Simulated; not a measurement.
# Preparing Cs2S (Pnma) as a host crystal, part 2 of 3

Aim: the runs on the perfect crystal Cs2S (Pnma) that a defect calculation needs first.

Plane-wave PAW DFT, LDA; relaxation of the host's cell and atoms (the session's first sound run).

So far: The structure; Host cell relaxation.

## (3) Dielectric tensors of the host

The response to a uniform electric field gives the electronic dielectric tensor.

This step: plane-wave PAW DFPT, PBEsol; dielectric tensors, Born charges and zone-centre modes of the host.

eps/input.yaml

```yaml
crystal:
  lattice:
    - [8.2428209635, 0.0, 0.0]
    - [0.0, 5.1862888745, 0.0]
    - [0.0, 0.0, 10.1080325868]
  atoms:
    - { symbol: Cs, position: [0.4705477464, 0.75, 0.3248253601] }
    - { symbol: Cs, position: [0.5294522536, 0.25, 0.6751746399] }
    - { symbol: Cs, position: [0.9705477464, 0.75, 0.1751746399] }
    - { symbol: Cs, position: [0.0294522536, 0.25, 0.8248253601] }
    - { symbol: Cs, position: [0.3536154438, 0.75, 0.9276789093] }
    - { symbol: Cs, position: [0.6463845562, 0.25, 0.0723210907] }
    - { symbol: Cs, position: [0.8536154438, 0.75, 0.5723210907] }
    - { symbol: Cs, position: [0.1463845562, 0.25, 0.4276789093] }
    - { symbol: S, position: [0.2578892933, 0.75, 0.6123920438] }
    - { symbol: S, position: [0.7421107067, 0.25, 0.3876079562] }
    - { symbol: S, position: [0.7578892933, 0.75, 0.8876079562] }
    - { symbol: S, position: [0.2421107067, 0.25, 0.1123920438] }
basis:
  ecutwfc: 420
hamiltonian:
  xc: pbesol
kpoints:
  mp_grid: { grid: [3, 5, 3] }
scf:
  occupations: { method: fixed }
  max_iter: 100
phonons:
  method: dfpt
  dielectric: true
  rigid_motions: translations
```

On the command line:

```sh
$ dft run input.yaml --threads 4 --pin off --max-ram 7536MiB --backend cpu --events-out ev --progress --plain --runs-dir out
```

Numbers of over 12 decimals in the logs are rounded to 6 here.

Output:

```text
[...]
Crystal: 12 atoms, lattice volume = 432.115 Å³
Basis set: ecut = 420 eV, 8471 PW (Γ), exchange–correlation on 120×72×144 points (8 copies of the dense FFT grid, shifted against one another)
Bands: 60, of which v1, the nominal top of the filled ones, is band 48 counted from 1 (47 counted from 0)
Symmetry: 8 space group operations
k-points: 23 of 45 (irreducible under 1 space group operation, time reversal used)
[...]
SCF iter   1: F=—  HF=-48238.508354 eV  |F-HF|=—  |Δ(HF+E_count)|=         —  Δρ=3.43e-3  dr2=1.17e-1  ethr=1.77e-3  ⟨swp⟩=7.3  Hψ=5863  notcnv=0  defer=207
[...]
SCF iter   9: F=-48238.484125 eV  HF=-48238.484125 eV  |F-HF|=0.00e0  |Δ(HF+E_count)|=  9.46e-11  Δρ=5.87e-8  dr2=1.72e-11  ethr=1.00e-12  ⟨swp⟩=23.2  Hψ=11259  notcnv=0
SCF 1 converged in 9 iterations: F = -48238.484125 eV  dr2 = 1.72e-11
[...]
NSCF: frozen V_eff on 7 k-points
[...]
DFPT response loops at q = (0, 0, 0) (fractional): preconditioner auto → Resta (q_TF=auto, 2.123 Å⁻¹)  ε∞=4.9 (no band partly filled); β = 1.00, the filter's whole step (`scf.mixing.beta` (0.50) is not read by the response loops at its default; [...]
DFPT response loops at Γ: preconditioner auto → Resta (q_TF=auto, 2.123 Å⁻¹)  ε∞=4.9 (no band partly filled); β = 1.00, the filter's whole step (`scf.mixing.beta` (0.50) is not read by the response loops at its default; [...]
── the response to a field inside a basis, on 4×6×4 k-points: an SCF that follows is theirs, and a resumed run solves both again ──
Bands: 49, of which v1, the nominal top of the filled ones, is band 48 counted from 1 (47 counted from 0)
k-points: 12 of 96
[...]
Eigensolver: Dense (12 Hₖ)
SCF iter   1: F=—  HF=-48238.147760 eV  |F-HF|=—  |Δ(HF+E_count)|=         —  Δρ=3.35e-4  dr2=2.62e-4  ethr=1.00e-1
[...]
SCF iter   5: F=-48238.147845 eV  HF=-48238.147845 eV  |F-HF|=6.10e-9  |Δ(HF+E_count)|=   3.01e-7  Δρ=9.53e-7  dr2=5.69e-9  ethr=2.19e-10
SCF 1 converged in 5 iterations: F = -48238.147845 eV  dr2 = 5.69e-9
[...]
WARN: field response: ε∞ stands inside a basis, on 4×6×4 points; [...]
SCF converged after 9 iterations
Free energy (F): -48238.484125 eV
[...]
Internal energy: -48238.484125 eV  (E = F + TS)
E sigma→0 (E₀):  -48238.484125 eV
Fermi energy:    5.903603 eV
[...]
--- Band table (eV; the first three rows and the last of 23) ---
[...]
[... further k-points left out ...]
--- Phonons (Γ-DFPT): 9 representative perturbations + reference (Σ response iterations 52) ---
  k mesh reduced under 1 symmetry operation, with k and −k counted as one. Each operation leaves every solved perturbation unchanged. A smaller set is not considered because the run solves the response to a homogeneous field
  ASR residual: 3.493e-5 → 0.000e0 eV/Å²; symmetrization residual: 3.540e-6 eV/Å²
  ASR residual per site (eV/Å²): 3.42e-5 3.42e-5 3.42e-5 3.42e-5 3.49e-5 3.49e-5 3.49e-5 3.49e-5 1.72e-5 1.72e-5 1.72e-5 1.72e-5
  Γ frequencies (cm⁻¹): 0.00 0.00 0.00 34.17 38.29 40.92 41.08 46.94 47.61 49.03 50.09 55.87 56.20 60.52 61.87 64.88 64.96 65.48 68.24 70.02 73.00 77.76 79.81 84.94 128.56 129.25 137.28 141.52 144.00 146.55 149.18 159.70 167.65 170.38 193.78 195.32
  ε∞ (high-frequency dielectric tensor):
        4.332033     0.000000     0.000000
        0.000000     4.299200     0.000000
        0.000000     0.000000     4.493916
  ε⁰ (static dielectric tensor: ions relaxed, cell fixed):
       10.419005    -0.000000     0.000000
       -0.000000     9.755040    -0.000000
        0.000000    -0.000000     9.447177
  ε⁰ − ε∞ (ionic part):
        6.086972    -0.000000     0.000000
       -0.000000     5.455841    -0.000000
        0.000000    -0.000000     4.953261
  softest optical mode at Γ: 34.17 cm⁻¹; the repairs (sum rule, projections) moved no ω² at Γ by more than (1.12 cm⁻¹)²
  Born effective charges Z* (e; rows j = field, columns β = displacement):
    site 0:
         1.26036   -0.00000    0.00538
         0.00000    1.36260    0.00000
         0.03792   -0.00000    1.21203
    site 1:
         1.26036    0.00000    0.00538
        -0.00000    1.36260    0.00000
         0.03792   -0.00000    1.21203
    site 2:
         1.26036   -0.00000   -0.00538
         0.00000    1.36260    0.00000
        -0.03792   -0.00000    1.21203
    site 3:
         1.26036    0.00000   -0.00538
        -0.00000    1.36260    0.00000
        -0.03792   -0.00000    1.21203
    site 4:
         1.13011   -0.00000   -0.06698
         0.00000    1.04304   -0.00000
        -0.08044   -0.00000    1.28034
    site 5:
         1.13011   -0.00000   -0.06698
         0.00000    1.04304    0.00000
        -0.08044    0.00000    1.28034
    site 6:
         1.13011   -0.00000    0.06698
         0.00000    1.04304    0.00000
         0.08044    0.00000    1.28034
    site 7:
         1.13011   -0.00000    0.06698
         0.00000    1.04304    0.00000
         0.08044   -0.00000    1.28034
    site 8:
        -2.39046   -0.00000   -0.03011
        -0.00000   -2.40563   -0.00000
        -0.10720    0.00000   -2.49237
    site 9:
        -2.39046    0.00000   -0.03011
         0.00000   -2.40563    0.00000
        -0.10720    0.00000   -2.49237
    site 10:
        -2.39046   -0.00000    0.03011
[...]
site 11:
[...]
Z* charge neutrality: 3.643e-2 e pre-enforcement
  solved inside a basis spanned on kpoints, on 4×6×4 k-points, its susceptibility summed on 6×10×6: ε∞ is read to err by 3.6e-2, Z* by 1.6e-2 e (field_mesh: kpoints solves on kpoints); Z* is corrected for what the basis lacks
  optical modes at Γ without the LO–TO term, one row a degenerate level:
      ω (cm⁻¹)  modes    IR ((D/Å)²/amu)
[...]
optical modes at Γ + LO–TO along q̂ = [1.0000, 0.0000, 0.0000]:
      ω (cm⁻¹)  modes    IR ((D/Å)²/amu)
[...]
optical modes at Γ + LO–TO along q̂ = [0.0000, 1.0000, 0.0000]:
      ω (cm⁻¹)  modes    IR ((D/Å)²/amu)
[...]
optical modes at Γ + LO–TO along q̂ = [0.0000, 0.0000, 1.0000]:
      ω (cm⁻¹)  modes    IR ((D/Å)²/amu)
[...]
128.56      1            16.6592
        129.25      1             0.0000
        141.52      1             0.0000
        142.95      1             0.4091
        144.00      1            17.6245
        146.55      1             0.0000
        149.18      1             0.0000
        159.70      1             0.0000
        170.38      1             0.0000
        193.78      1             1.3665
        195.32      1             0.0000
        219.53      1            19.4994
```

Elapsed: 3.9 min, on 4 threads of Intel Xeon Platinum 8488C (Sapphire Rapids), shared host; peak memory 5.1 GiB.

In the SCF lines HF is the Harris–Foulkes energy and dr2 the Hartree energy of the density residual, in eV; the loop may stop once dr2 is under the threshold and the program's other checks hold. Hψ counts applications of the Hamiltonian.

Electronic dielectric tensor:

```
4.33 0.00 0.00
0.00 4.30 0.00
0.00 0.00 4.49
```

Static dielectric tensor:

```
10.42  0.00  0.00
 0.00  9.76  0.00
 0.00  0.00  9.45
```

The principal values of the electronic dielectric tensor are 4.30, 4.33 and 4.49. The principal values of the static dielectric tensor are 9.45, 9.76 and 10.42.

## (4) Primitive cell on a dense mesh

A dense mesh gives the host's converged energy, against which the supercell's sampling is tested.

This step: plane-wave PAW DFT, LDA; single point of the host's primitive cell on a dense mesh.

dense/input.yaml, as its differences from eps/input.yaml of step 3:

```diff
@@ -20,12 +20,9 @@
   ecutwfc: 420
+  xc_grid: 2
 hamiltonian:
-  xc: pbesol
+  xc: lda
 kpoints:
-  mp_grid: { grid: [3, 5, 3] }
+  mp_grid: { grid: [4, 5, 3] }
 scf:
-  occupations: { method: fixed }
-  max_iter: 100
-phonons:
-  method: dfpt
-  dielectric: true
-  rigid_motions: translations
+  occupations: { method: fermi_dirac, width: 0.01 }
+  max_iter: 80
```

Output:

```text
[...]
Crystal: 12 atoms, lattice volume = 432.115 Å³
Basis set: ecut = 420 eV, 8471 PW (Γ), exchange–correlation on 120×72×144 points (8 copies of the dense FFT grid, shifted against one another)
Bands: 60, of which v1, the nominal top of the filled ones, is band 48 counted from 1 (47 counted from 0)
Symmetry: 8 space group operations
[...]
k-points: 18 of 60
[...]
SCF iter   1: F=—  HF=-47530.682703 eV  |F-HF|=—  |Δ(HF+E_count)|=         —  Δρ=4.75e-3  dr2=1.66e-1  ethr=1.77e-3  ⟨swp⟩=13.3  Hψ=6540  notcnv=0  defer=4
[...]
SCF iter   6: F=-47530.638399 eV  HF=-47530.638399 eV  |F-HF|=8.80e-9  |Δ(HF+E_count)|=   1.48e-6  Δρ=2.99e-6  dr2=5.51e-8  ethr=4.50e-10  ⟨swp⟩=2.5  Hψ=1979  notcnv=0
SCF 1 converged in 6 iterations: F = -47530.638399 eV  dr2 = 5.51e-8
[...]
SCF converged after 6 iterations
Free energy (F): -47530.638399 eV
[...]
Internal energy: -47530.638399 eV  (E = F + TS)
E sigma→0 (E₀):  -47530.638399 eV
Fermi energy:    6.886562 eV
[...]
```

The job ended after 3.8 s (4 threads; peak memory 1.2 GiB).

## (5) Self-consistent run

This step: plane-wave PAW DFT, LDA; single point of the defect-free supercell, a test of its k-points.

System of this step: Cs2S (Pnma). The structure is orthorhombic, space group Pnma (No. 62). The conventional cell has a = 8.243 Å, b = 5.186 Å, c = 10.108 Å, α = 90.00°, β = 90.00°, γ = 90.00°. Cs has 5 S at 3.39 to 3.86 Å and 2 Cs at 3.87 Å nearest. Cs has 4 S at 3.28 to 3.36 Å nearest. S has 9 Cs at 3.28 to 3.86 Å nearest. Farther neighbours and most contacts between anions are not listed.

pristine.sampling/input.yaml

```yaml
crystal:
  lattice:
    - [8.2428209635, 5.1862888745, 0.0]
    - [-8.2428209635, 5.1862888745, 0.0]
    - [0.0, 0.0, 10.1080325868]
  atoms:
    - { symbol: Cs, position: [0.1102738732, 0.6397261268, 0.3248253601] }
    - { symbol: Cs, position: [0.6102738732, 0.1397261268, 0.3248253601] }
    - { symbol: Cs, position: [0.3897261268, 0.8602738732, 0.6751746399] }
    - { symbol: Cs, position: [0.8897261268, 0.3602738732, 0.6751746399] }
    - { symbol: Cs, position: [0.3602738732, 0.3897261268, 0.1751746399] }
    - { symbol: Cs, position: [0.8602738732, 0.8897261268, 0.1751746399] }
    - { symbol: Cs, position: [0.1397261268, 0.1102738732, 0.8248253601] }
    - { symbol: Cs, position: [0.6397261268, 0.6102738732, 0.8248253601] }
    - { symbol: Cs, position: [0.0518077219, 0.6981922781, 0.9276789093] }
    - { symbol: Cs, position: [0.5518077219, 0.1981922781, 0.9276789093] }
    - { symbol: Cs, position: [0.4481922781, 0.8018077219, 0.0723210907] }
    - { symbol: Cs, position: [0.9481922781, 0.3018077219, 0.0723210907] }
    - { symbol: Cs, position: [0.3018077219, 0.4481922781, 0.5723210907] }
    - { symbol: Cs, position: [0.8018077219, 0.9481922781, 0.5723210907] }
    - { symbol: Cs, position: [0.1981922781, 0.0518077219, 0.4276789093] }
    - { symbol: Cs, position: [0.6981922781, 0.5518077219, 0.4276789093] }
    - { symbol: S, position: [0.0039446467, 0.7460553533, 0.6123920438] }
    - { symbol: S, position: [0.5039446467, 0.2460553533, 0.6123920438] }
    - { symbol: S, position: [0.4960553533, 0.7539446467, 0.3876079562] }
    - { symbol: S, position: [0.9960553533, 0.2539446467, 0.3876079562] }
    - { symbol: S, position: [0.2539446467, 0.4960553533, 0.8876079562] }
    - { symbol: S, position: [0.7539446467, 0.9960553533, 0.8876079562] }
    - { symbol: S, position: [0.2460553533, 0.0039446467, 0.1123920438] }
    - { symbol: S, position: [0.7460553533, 0.5039446467, 0.1123920438] }
basis:
  ecutwfc: 420
  xc_grid: 2
hamiltonian:
  xc: lda
kpoints:
  mp_grid: { grid: [1, 1, 1] }
scf:
  occupations: { method: fermi_dirac, width: 0.01 }
  max_iter: 80
```

Output:

```text
[...]
Crystal: 24 atoms, lattice volume = 864.230 Å³
Basis set: ecut = 420 eV, 16951 PW (Γ), exchange–correlation on 144×144×144 points (8 copies of the dense FFT grid, shifted against one another)
Bands: 120, of which v1, the nominal top of the filled ones, is band 96 counted from 1 (95 counted from 0)
Symmetry: 16 space group operations
[...]
k-points: 1
[...]
SCF iter   1: F=—  HF=-95060.492780 eV  |F-HF|=—  |Δ(HF+E_count)|=         —  Δρ=3.97e-3  dr2=1.67e-1  ethr=1.77e-3  ⟨swp⟩=13.0  Hψ=707  notcnv=0
[...]
SCF iter   6: F=-95060.445146 eV  HF=-95060.445146 eV  |F-HF|=1.20e-8  |Δ(HF+E_count)|=   1.31e-6  Δρ=2.50e-6  dr2=9.26e-8  ethr=4.50e-10  ⟨swp⟩=3.0  Hψ=235  notcnv=0
SCF 1 converged in 6 iterations: F = -95060.445146 eV  dr2 = 9.26e-8
[...]
SCF converged after 6 iterations
Free energy (F): -95060.445146 eV
[...]
Internal energy: -95060.445146 eV  (E = F + TS)
E sigma→0 (E₀):  -95060.445146 eV
Fermi energy:    6.873039 eV
[...]
```

It took 1.6 s on 4 threads; peak memory 0.72 GiB.

This step gave:

| Item | Value |
| --- | --- |
| energy over dense mesh | 0.03465 eV/atom |

(Part 2 of 3 ends here.)

[Logs are printed without paths, hosts, clocks, repeated set-up lines and the standing remarks that a program may print on its own settings, such as how far it seeks lower states.]

[Hosts, paths, dates, database ids (printed as entryN), source tags and the programs' standing remarks are cut or masked in the printed files.]

[Runs of the host that timed out are not shown.]

[For some hosts the program warned that the k-mesh of the response run may be too coarse for force constants and the static dielectric constant; such warnings are not always shown.]
